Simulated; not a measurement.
All by the program, LDA, independent particles, without spin-orbit coupling, without spin polarisation; meshes and broadenings differ.

Problem. Order these by electronic dielectric constant ε∞ (mean of the axes), highest first.
A. GaP (F-43m), 20.2 Å³ an atom
B. GaN (F-43m), 11.4 Å³ an atom
C. GaAs (F-43m), 22.6 Å³ an atom
D. GaSe (P6_3/mmc), 24.1 Å³ an atom

Solution. C (15.88), A (11.63), D (9.47), B (6.19).

For reference: GaAs, least direct gap 0.28 eV, ε∞ = 15.88 along the first axis, strongest peak along the first axis at 4.14 eV; GaN, least direct gap 1.73 eV, ε∞ = 6.19 along the first axis, strongest peak along the first axis at 8.86 eV; GaSe, least direct gap 0.98 eV, ε∞ = 9.49 along the first axis, strongest peak along the first axis at 4.10 eV; GaP, least direct gap 1.61 eV, ε∞ = 11.63 along the first axis, strongest peak along the first axis at 4.36 eV.

Wall times in the study that this comes from, which may hold more runs than are used here (cutoff 420 eV), on shared hosts:

| run | level | formula | atoms | k-mesh | dense mesh | hardware | wall time |
| --- | --- | --- | --- | --- | --- | --- | --- |
| SCF and bands | PBE | GaAs | 2 | 7×7×7 | – | 4 threads of Arm Neoverse V1 | 1.9 s |
| SCF and optical response | LDA | GaAs | 2 | 7×7×7 | 10×10×10 | 4 threads of Arm Neoverse V1 | 24 s |
| SCF and bands | PBE | GaN | 2 | 9×9×9 | – | 4 threads of Intel Xeon Platinum 8488C (Sapphire Rapids) | 0.57 s |
| SCF and optical response | LDA | GaN | 2 | 9×9×9 | 10×10×10 | 4 threads of Intel Xeon Platinum 8488C (Sapphire Rapids) | 3.1 s |
| SCF and bands | PBE | GaSe | 8 | 7×7×2 | – | 4 threads of Intel Xeon Platinum 8252C at 3.80GHz (Skylake/Cascade Lake) | 8.2 s |
| SCF and optical response | LDA | GaSe | 8 | 7×7×2 | 9×9×2 | 4 threads of Intel Xeon Platinum 8252C at 3.80GHz (Skylake/Cascade Lake) | 1.7 min |
| SCF and bands | PBE | GaP | 2 | 7×7×7 | – | 4 threads of AMD EPYC 7R13 (Zen 3) | 7 s |
| SCF and optical response | LDA | GaP | 2 | 7×7×7 | 8×8×8 | 4 threads of AMD EPYC 7R13 (Zen 3) | 3.5 s |
